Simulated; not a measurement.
# ZrB2 (P6/mmm): energy less the reference against strain, fitted and tested on a withheld row

System: ZrB2 (P6/mmm), 2 B and 1 Zr in the cell. From the study “ZrB2 (P6/mmm): modes against biaxial strain in the (0001) plane, that of a and b”.

Method: DFT PBEsol, scalar-relativistic, plane waves, PAW; PAW set soft_1. Settings shared by all rows: cutoff 420 eV, 15×15×12 k-mesh. The PAW files were made for PBE; the program adapts parts of them to the functional of the run, but their partial waves stay those of PBE, an approximation that was not tested in this session. Only the zone centre was solved, so an instability at another wavevector cannot show here.

Stress is positive in compression; energies are extrapolated to zero smearing, and E0 is that at rest; the edges not held and the atoms are relaxed in each cell; all runs use 15×15×12 k points and Methfessel-Paxton smearing of 0.2 eV.

Computed values, one withheld:

```tsv
strain (%)	energy less the reference (meV/atom)
-4	62.40
-3	?
-2	14.95
-1	3.66
0	0.00
1	3.52
2	13.80
3	30.36
4	52.78
```

What energy less the reference should the row at strain = -3 % hold? Fit a suitable law to the other rows.

**Law.** Counted from rest, the energy starts with the square of the strain, and a cubic term holds the first anharmonic part. In symbols, E = c2 x² + c3 x³, x in %, with energy less the reference in meV/atom.

**Fit.** Least squares on 7 rows gives c2 = 3.599 and c3 = -0.075113.

```tsv
strain (%)	computed	fit	computed − fit
-4	62.40	62.391	0.009
-2	14.95	14.997	-0.047
-1	3.66	3.674	-0.014
1	3.52	3.524	-0.004
2	13.80	13.795	0.005
3	30.36	30.363	-0.003
4	52.78	52.777	0.003
```

The cubic term is negative, so stretching costs less than compression of the same size.

**Prediction.** At strain = -3 % the law predicts 34.419 meV/atom. The computed value is 34.37 meV/atom, 0.049 below the prediction. The row lies between fitted rows, so this is an interpolation. The miss is 2.6 times the rms residual of the fit, 0.019.

Wall times in the study that this comes from, which may hold more runs than are used here (PBEsol, ZrB2, 3 atoms, k-mesh 15×15×12, cutoff 420 eV), all on 4 threads of AMD EPYC 9R14 (Zen 4), shared host:

| run | runs | wall time |
| --- | --- | --- |
| cell relaxation | 10 | 2.2 to 5 s each |
| DFPT phonons | 9 | 11 to 13 s each |

[Logs are printed without paths, hosts, clocks, repeated set-up lines and the standing remarks that a program may print on its own settings, such as how far it seeks lower states.]

[Hosts, paths, dates, database ids (printed as entryN), source tags and the programs' standing remarks are cut or masked in the printed files.]
